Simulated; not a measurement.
## BiTeI (P3m1): band gap by G0W0 on HSE06

Aim: the quasiparticle gap of BiTeI (P3m1), starting from HSE06.

Method: HSE06, then G0W0 on it, plane waves, PAW, in the unnamed code.

**Experimental background.**

- Gap 0.38 eV: experimental band gap quoted from earlier work; bulk crystal (quoted in “Infrared and Raman spectroscopy measurements of a transition in the crystal structure and a closing of the energy gap of BiTeI under pressure”, 2013, arxiv:1305.5485).

**1. Set-up**

The structure is trigonal, space group P3m1 (No. 156). The conventional cell has a = 4.339 Å, b = 4.339 Å, c = 6.854 Å, α = 90.00°, β = 90.00°, γ = 120.00°. Nearest to Bi lie 3 Te at 3.02 Å and 3 I at 3.25 Å. Te has 3 Bi at 3.02 Å nearest. Nearest to I lie 3 Bi at 3.25 Å. Farther neighbours and most contacts between anions are not listed.

Geometry: measured lattice cell, ions relaxed with LDA; the structure entry is the Materials Project's. The runs that relaxed it are not among those shown. Spin-orbit coupling is left out unless a step names it.

The logs state that the PAW files were generated under PBE.

**2. The starting point: HSE06**

HSE06 mixes in a quarter of exact exchange at short range.

This step: DFT, HSE06, plane waves, PAW; PAW set soft_1.

File input.yaml:

```yaml
crystal:
  lattice:
    - [4.3391, 0.0, 0.0]
    - [-2.16955, 3.757771, 0.0]
    - [0.0, 0.0, 6.854]
  atoms:
    - { symbol: Bi, position: [0.0, 0.0, 0.921036962] }
    - { symbol: Te, position: [0.6666666667, 0.3333333333, 0.6749445751] }
    - { symbol: I, position: [0.3333333333, 0.6666666667, 0.2233184529] }
kpoints:
  mp_grid: { grid: [6, 6, 2] }
  band_path:
    path:
      - [0.0, 0.0, 0.0]
      - [0.49999999, 1.0e-08, 0.0]
      - [0.33333333, 0.33333335, 0.0]
      - [0.0, 0.0, 0.5]
      - [0.49999999, 1.0e-08, 0.5]
      - [0.33333333, 0.33333335, 0.5]
      - [0.033333333, 0.033333335, 0.5]
    npoints: 1
hamiltonian:
  xc: hse06
  pseudopotentials: { kind: paw, paw: { folder: soft_1 } }
scf:
  occupations: { method: fixed }
  n_extra_bands: 5
output:
  eigenvalues: true
  write_density: true
  write_potential: true
  elf: true
  volumetric_format: npy
```

On the command line:

```bash
> dft run input.yaml --threads 3 --pin off --max-ram 92160MiB --backend cuda --events-out ev --progress --plain --runs-dir out --devices 1 --max-vram 13GiB
```

Numbers of over 12 decimals in the logs are rounded to 6 here.

The program printed:

```text
scf.n_extra_bands = 5 over 24 filled bands (N_el = 48.0): the run solves 29 bands
GPUs: using 1 of 1 available (devices: 1).
Engine: dft, x86_64-unknown-linux-gnu
Pseudopotentials: kind: paw
Pseudopotential: Bi, paw, valence charge 15, recommended cutoff 420 eV (normal), soft_1/Bi.paw
Pseudopotential: Te, paw, valence charge 16, recommended cutoff 420 eV (normal), soft_1/Te.paw
Pseudopotential: I, paw, valence charge 17, recommended cutoff 420 eV (normal), soft_1/I.paw
Functional definition: HSE06
  parameter a = 0.25
  parameter omega = 0.11/bohr
  exchange = pbe_x - a*pbe_x_sr(omega) + a*exact_x_sr(omega)
  correlation = pbe_c
davidson cushion auto → on  (no smearing: the cushion is to keep the highest requested band from converging to the state above it; pin scf.eigensolver.cushion to override)
device memory: the entry about to start is reckoned to put 0.9 GiB on a device that reports 41.7 GiB free (of which the cap on the GPU budget leaves the run 13.0 GiB)
GPU FFT provider: cuFFT
GPU libraries: cuBLAS 13.8.2, cuFFT 12.4.0, cuSOLVER 12.3.4
Crystal: 3 atoms, lattice volume = 111.757 Å³
Basis set: ecut = 420 eV, 2213 PW (Γ)
Bands: 29, of which v1, the nominal top of the filled ones, is band 24 counted from 1 (23 counted from 0)
Symmetry: 6 space group operations
Space group: P3m1 (ITA 156), of the structure as read, at distance tolerance 4.8e-5 Å
k-points: 14 of 72 (time reversal used)
Non-local potential: Bi, projectors of the file, l = 0: 2, l = 1: 2, l = 2: 2, l = 3: 1
Non-local potential: Te, projectors of the file, l = 0: 2, l = 1: 2, l = 2: 2, l = 3: 1
Non-local potential: I, projectors of the file, l = 0: 2, l = 1: 2, l = 2: 2, l = 3: 1
PAW form: soft (Blöchl's): semilocal exchange-correlation on the pseudo side does not see the compensation charge
PAW frozen core: Bi, regenerated for the run's functional, and the local potential with it (the file was generated under x = pbe(κ = 0.804, μ = 0.219515), c = pbe(β = 0.066725))
PAW frozen core: Te, regenerated for the run's functional, and the local potential with it (the file was generated under x = pbe(κ = 0.804, μ = 0.219515), c = pbe(β = 0.066725))
PAW frozen core: I, regenerated for the run's functional, and the local potential with it (the file was generated under x = pbe(κ = 0.804, μ = 0.219515), c = pbe(β = 0.066725))
PAW one-centre angular grid: Bi, 590 points (default); XC on 64 Gauss nodes
PAW one-centre angular grid: Te, 590 points (default); XC on 64 Gauss nodes
PAW one-centre angular grid: I, 590 points (default); XC on 96 Gauss nodes
Initial density: superposition of atomic densities (chi_scale 0.1, normalization cell, long waves kept (reshape's long-wave potential 0.16 eV rms))
Initial wavefunctions: pseudopotential atomic-orbital guess
GPU buffer pool allocated for 43200 grid points (all kernels)
GPU transforms: local potential and band sums: pruned to the plane-wave sphere, on 30×30×45
Functional: x = pbe(κ = 0.804, μ = 0.219515), c = pbe(β = 0.066725), warm-up for x = pbe(κ = 0.804, μ = 0.219515) + 0.25 (exact − pbe) at short range (hse, ω = 0.207870 Å⁻¹), c = pbe(β = 0.066725); HSE06 as pw.x's `hse` composes it (authors' and Libxc's form: `xc: wpbeh`)
SCF iter   1: F=—  HF=-26895.223053 eV  |F-HF|=—  |Δ(HF+E_count)|=         —  Δρ=4.47e-2  dr2=1.11e1  ethr=1.00e-1  ⟨swp⟩=7.6  Hψ=1211  notcnv=0
preconditioner: auto → none  [insulator: Δε(μ)=1.091 eV  Ē_g=8.867 eV  n_scr=22 (ndim 8)  ℏωp=14.9 eV  f_vac=0.036]
SCF iter   2: F=—  HF=-26896.642829 eV  |F-HF|=—  |Δ(HF+E_count)|=    1.42e0  Δρ=4.54e-2  dr2=1.25e1  ethr=2.32e-2  ⟨swp⟩=5.0  Hψ=1157  notcnv=0  defer=1
iter 3 solved again at ethr=1.75e-3 eV; its pass at ethr=2.32e-2 eV (dr2=8.41e-1 eV) is discarded
SCF iter   3: F=—  HF=-26893.533184 eV  |F-HF|=—  |Δ(HF+E_count)|=    3.11e0  Δρ=1.40e-2  dr2=8.38e-1  ethr=1.75e-3  ⟨swp⟩=2.5  Hψ=1875  notcnv=0  defer=1
SCF iter   4: F=—  HF=-26893.387517 eV  |F-HF|=—  |Δ(HF+E_count)|=   1.46e-1  Δρ=9.61e-3  dr2=2.30e-1  ethr=1.75e-3  ⟨swp⟩=3.0  Hψ=922  notcnv=0
SCF iter   5: F=—  HF=-26893.429209 eV  |F-HF|=—  |Δ(HF+E_count)|=   4.17e-2  Δρ=7.32e-3  dr2=2.72e-1  ethr=4.80e-4  ⟨swp⟩=4.5  Hψ=1145  notcnv=0  defer=1
SCF iter   6: F=—  HF=-26893.391154 eV  |F-HF|=—  |Δ(HF+E_count)|=   3.81e-2  Δρ=4.77e-3  dr2=1.27e-1  ethr=4.80e-4  ⟨swp⟩=2.1  Hψ=897  notcnv=0
SCF iter   7: F=—  HF=-26893.365642 eV  |F-HF|=—  |Δ(HF+E_count)|=   2.55e-2  Δρ=2.10e-3  dr2=2.36e-2  ethr=2.64e-4  ⟨swp⟩=3.1  Hψ=937  notcnv=0
SCF iter   8: F=—  HF=-26893.360020 eV  |F-HF|=—  |Δ(HF+E_count)|=   5.62e-3  Δρ=3.83e-4  dr2=5.94e-4  ethr=4.92e-5  ⟨swp⟩=3.9  Hψ=1001  notcnv=0
SCF iter   9: F=-26893.359841 eV  HF=-26893.359923 eV  |F-HF|=8.14e-5  |Δ(HF+E_count)|=   9.71e-5  Δρ=1.35e-4  dr2=9.49e-5  ethr=1.24e-6  ⟨swp⟩=4.0  Hψ=1032  notcnv=0  defer=1
SCF 1 stopped early in 9 iterations: F = -26893.359841 eV  dr2 = 9.49e-5
  greatest PAW one-centre occupation: 0.999 electrons in one spin orbital (limit 2), on the I atom at site 2 (counted from 0), in its partial waves of l = 2
device memory: the entry about to start is reckoned to put 1.5 GiB on a device that reports 42.3 GiB free (of which the cap on the GPU budget leaves the run 13.0 GiB)
GPU FFT provider: cuFFT
GPU libraries: cuBLAS 13.8.2, cuFFT 12.4.0, cuSOLVER 12.3.4
Initial density: handed on by an earlier stage of this run
Initial wavefunctions: those handed on with the density
GPU buffer pool allocated for 43200 grid points (all kernels)
GPU transforms: local potential and band sums: pruned to the plane-wave sphere, on 30×30×45
Functional: x = pbe(κ = 0.804, μ = 0.219515) + 0.25 (exact − pbe) at short range (hse, ω = 0.207870 Å⁻¹), c = pbe(β = 0.066725); HSE06 as pw.x's `hse` composes it (authors' and Libxc's form: `xc: wpbeh`)
Exchange kernel: α = 0.2500, screened, ω = 0.2079 Å⁻¹, Wigner–Seitz truncation, v(0) = 1035.3316 eV·Å³, q-mesh 6×6×2, nearest image of the exchange supercell L = 13.71 Å, pair-density grid 20×20×30, without the augmentation charges, whose exchange is taken in its separable form by FFT convolution over the k-point mesh (sized by the pseudopotential files, 27×27×48 at the most), smooth part of the exact exchange by density-matrix convolution in up to 4.08 GiB of GPU memory as planned if the GPU has room (build and FFT work areas not counted)
Frozen-core exchange: fock
[...]
preconditioner: auto → none  [insulator: Δε(μ)=1.655 eV  Ē_g=10.170 eV  n_scr=22 (ndim 8)  ℏωp=14.9 eV  f_vac=0.050]
[...]
SCF iter   4: F=—  HF=-26906.030002 eV  |F-HF|=—  |Δ(HF+E_count)|=   7.54e-3  Δρ=6.45e-4  dr2=6.57e-4  ethr=1.98e-6  ⟨swp⟩=4.0  Hψ=1320  notcnv=0
SCF iter   5: F=—  HF=-26906.029869 eV  |F-HF|=—  |Δ(HF+E_count)|=   1.33e-4  Δρ=2.84e-4  dr2=2.30e-4  ethr=1.29e-6  ⟨swp⟩=2.0  Hψ=896  notcnv=0
SCF iter   6: F=—  HF=-26906.029818 eV  |F-HF|=—  |Δ(HF+E_count)|=   5.16e-5  Δρ=8.01e-5  dr2=6.21e-5  ethr=4.02e-7  ⟨swp⟩=3.0  Hψ=968  notcnv=0
SCF iter   7: F=—  HF=-26906.030028 eV  |F-HF|=—  |Δ(HF+E_count)|=   2.10e-4  Δρ=9.38e-5  dr2=2.45e-5  ethr=5.38e-8  ⟨swp⟩=4.1  Hψ=1336  notcnv=0
SCF iter   8: F=-26906.030020 eV  HF=-26906.030022 eV  |F-HF|=1.86e-6  |Δ(HF+E_count)|=   5.93e-6  Δρ=2.03e-5  dr2=4.71e-6  ethr=4.55e-8  ⟨swp⟩=3.0  Hψ=979  notcnv=0
SCF 2 stopped early in 8 iterations: F = -26906.030020 eV  dr2 = 4.71e-6
hybrid outer 1: dexx = +8.852e-3 eV, tail = 3.91e-5 eV
GPU FFT provider: cuFFT
GPU libraries: cuBLAS 13.8.2, cuFFT 12.4.0, cuSOLVER 12.3.4
GPU buffer pool allocated for 43200 grid points (all kernels)
GPU transforms: local potential and band sums: pruned to the plane-wave sphere, on 30×30×45
Exchange kernel: α = 0.2500, screened, ω = 0.2079 Å⁻¹, Wigner–Seitz truncation, v(0) = 1035.3316 eV·Å³, q-mesh 6×6×2, nearest image of the exchange supercell L = 13.71 Å, pair-density grid 20×20×30, without the augmentation charges, whose exchange is taken in its separable form by FFT convolution over the k-point mesh (sized by the pseudopotential files, 27×27×48 at the most), smooth part of the exact exchange by density-matrix convolution in up to 4.08 GiB of GPU memory as planned if the GPU has room (build and FFT work areas not counted)
Frozen-core exchange: fock
SCF iter   1: F=—  HF=-26906.029755 eV  |F-HF|=—  |Δ(HF+E_count)|=         —  Δρ=4.51e-5  dr2=6.38e-6  ethr=4.08e-7  ⟨swp⟩=2.1  Hψ=899  notcnv=0
preconditioner: auto → none  [insulator: Δε(μ)=1.660 eV  Ē_g=10.160 eV  n_scr=22 (ndim 8)  ℏωp=14.9 eV  f_vac=0.052]
iter 2 solved again at ethr=4.52e-10 eV; its pass at ethr=1.10e-8 eV (dr2=2.17e-7 eV) is discarded
SCF iter   2: F=—  HF=-26906.029754 eV  |F-HF|=—  |Δ(HF+E_count)|=   9.20e-7  Δρ=1.44e-5  dr2=3.29e-7  ethr=4.52e-10  ⟨swp⟩=3.0  Hψ=2120  notcnv=0
SCF iter   3: F=—  HF=-26906.029754 eV  |F-HF|=—  |Δ(HF+E_count)|=   4.21e-7  Δρ=6.31e-6  dr2=1.29e-7  ethr=4.52e-10  ⟨swp⟩=4.2  Hψ=1167  notcnv=0
SCF iter   4: F=-26906.029754 eV  HF=-26906.029754 eV  |F-HF|=1.27e-8  |Δ(HF+E_count)|=   2.49e-8  Δρ=2.58e-6  dr2=1.79e-8  ethr=2.26e-10  ⟨swp⟩=3.0  Hψ=958  notcnv=0
SCF 3 converged in 4 iterations: F = -26906.029754 eV  dr2 = 1.79e-8
hybrid outer 2: dexx = +4.951e-7 eV, tail = 5.63e-8 eV, Δε = 3.93e-3 eV (about 2.15e-4 eV left of the loop's levels)
the search or the solves at the SCF's close seem to have found levels that the self-consistency loop had missed (the run counts 1). By its estimate they hold under 1e-12 electrons; where the run keeps them, the occupations were computed again with them
device memory: the entry about to start is reckoned to put 0.5 GiB on a device that reports 47.7 GiB free (of which the cap on the GPU budget leaves the run 13.0 GiB)
NSCF: frozen V_eff on 7 k-points
hybrid SCF converged: 2 outer / 12 inner (+9 warm-up), last move |dexx| = 4.95e-7 eV, tail = 5.63e-8 eV
Stability not checked: this state was not tested for a lower state beside it, because the functional holds exact exchange (a hybrid, or Hartree-Fock), whose exchange loop this test does not read (fock_operator; see scf.lower_state_search)
Free energy (F): -26906.029754 eV
Frozen-core exchange: fock
Harris-Foulkes:  -26906.029754 eV  (|F-HF|=1.27e-8)
Internal energy: -26906.029754 eV  (E = F + TS)
E sigma→0 (E₀):  -26906.029754 eV
Fermi energy:    7.033236 eV
--- Per-component energies (eV) ---
  E_band       = -867.380251
  E_kinetic    = 581.661186
  E_local      = -5338.988632  (includes V_loc(G=0)·N_el)
  E_nonlocal   = 584.654619
  E_hartree    = 2381.018513
  E_xc         = -308.424800
  E_vxc        = -276.803938  (∫ρ·V_xc dr)
  E_exx        = -130.160889  (= α·E_x^exact, valence–valence)
  E_paw        = -20072.307946  (= ΣΔE_a)
  E_vpaw       = -919.617638  (= ΣTr[D̂ρ^β])
  E_aug_tail   = -0.002218  (compensation charges beyond the density's cutoff)
  E_ewald      = -4603.092693
  E_core_change = -0.386894  (= ΣΔE_core)
  E_smearing   = -0.000000  (= −TS)
  E_closure    = 0.000000  (closes the sum)
  Σ components = -26906.029754   (vs F -26906.029754, Δ=3.64e-12)
--- Band table (eV; the first three rows and the last of 14) ---
  k-point 0: bands = [... 20 lower, 5.3953, 5.9644, 5.9644, 6.1758, 9.1087, 9.6230, 9.6230, 13.6717, ... 1 higher]
  k-point 1: bands = [... 20 lower, 5.2855, 6.1864, 6.1864, 7.0332, 8.6931, 9.3184, 9.3184, 13.2297, ... 1 higher]
  k-point 2: bands = [... 20 lower, 4.8198, 6.1065, 6.1176, 6.7128, 9.1953, 9.8781, 9.9232, 13.1598, ... 1 higher]
  k-point 13: bands = [... 20 lower, 2.8805, 5.7734, 6.0204, 6.4729, 9.5451, 10.1204, 10.5754, 14.4539, ... 1 higher]
```

Run time: 22 s. Hardware: 1 × NVIDIA H100 80GB HBM3 (shared by 6 runs) with 3 threads of AMD EPYC 7R13 (Zen 3), shared host; peak memory 1.4 GiB.

The column dr2 measures how far the density is from self-consistency, as an energy; F and HF (Harris–Foulkes) agree once it is small.

This step gave:

| Property | Result |
| --- | --- |
| gap | 1.649 eV |
| valence top at | k = (0.033, 0.033, 0.500) |
| conduction bottom at | A |
| least direct gap | 1.660 eV |
| exact-exchange fraction | 0.25 |

Over mesh and listed points the gap is 1.649 eV, from k = (0.033, 0.033, 0.500) to k = (0.000, 0.000, 0.500). The least direct gap found is 1.660 eV, at k = (0.000, 0.000, 0.500). On the 6×6×2 mesh alone the same run gives 1.660 eV, so that mesh misses an edge of HSE06: 1.660 − 1.649 = +0.011 eV.

Valence density in the ac plane at fractional y = 0.000, with atoms of Bi within 0.2 Å of it. It is the smooth field of the valence electrons, not physical close to the nuclei.

Ten steps, logarithmic in the rise over the least value, from '_' (0.0 e/Å³) to '@' (8.1 e/Å³), each cell a mean:
```
@@@@##==::..........--++%%@@
@@@@##++::........::--**%%@@
@@%%##==::........::--++##@@
####++--::::::::::::--==**##
++==--::::::::::::::::--==++
::::::::::::::::::::::::::::
........::::----::::::......
____....::::::--::::......__
______....::::::::......____
________......::......______
__________........__________
______________..____________
____________......__________
__________..........________
________....::::::....______
______....::::--::::..______
______..::::------::....____
____....::::------::......__
........::::::::::::........
----::::..::::::::::..::::--
++++==::::..........::--==++
%%##++--::..........::==**##
```
Columns run along a (4.3 Å), rows up along c (6.9 Å). Atoms in or near the plane, at fractional coordinates: Bi at (0.00, 0.92).

ELF in the ac plane at fractional y = 0.000, with atoms of Bi within 0.2 Å of it. It is the smooth field of the valence electrons, not physical close to the nuclei.

Ten even steps from '_' (0.00) to '@' (0.77), each cell a mean:
```
..::==++--....__..::==++--..
--::==++==::......--==++--..
..::======----------==++==::
==========++++**++==========
========++**######**========
------==**%%%%%%%%##++==----
....::==##%%%%%%%%%%**==::..
__..::==##%%%%%%%%%%**--..__
____..--**%%%%%%%%##++::..__
______::==**######++--..____
________..::----::::..______
______________..____________
__________..........________
______..--==++++++--::..____
______--**%%%%@@%%##++::____
____..==##@@@@@@@@@@**--____
____..==%%@@@@@@@@@@##--____
____..--##@@@@@@@@%%**::..__
::::..::++%%@@@@@@##==::..::
++==--::--++##%%##==::::==++
++++++--::::====--::::==++++
--==++++--........::--++++==
```
Columns run along a (4.3 Å), rows up along c (6.9 Å). Atoms in or near the plane, at fractional coordinates: Bi at (0.00, 0.92).

(Continued in part 2 of 2.)

[Paths, hosts, dates, memory and timing lines, banners, echoed tables and standing remarks are left out of the program output.]

[Logs are printed without paths, hosts, clocks, repeated set-up lines and the standing remarks that a program may print on its own settings, such as how far it seeks lower states.]

[Runs of the session that timed out or met a known fault of the program may be left out.]

[Cells called generated may have been cut or substituted from an entry of the Crystallography Open Database or the Materials Project.]

[Hosts, paths, dates, database ids (printed as entryN), source tags and the programs' standing remarks are cut or masked in the printed files.]

[Where an RPA ε∞ is given, it is that of the G0W0 mesh and is not shown converged in it. Names of k-points follow the symmetry that the program found, which can be lower than the space group named. Band edges on a path are those of the sampled points; other points can move an edge, and change direct to indirect where valleys lie close.]

[Hybrid gaps are those of their k-mesh and are not shown converged in it.]
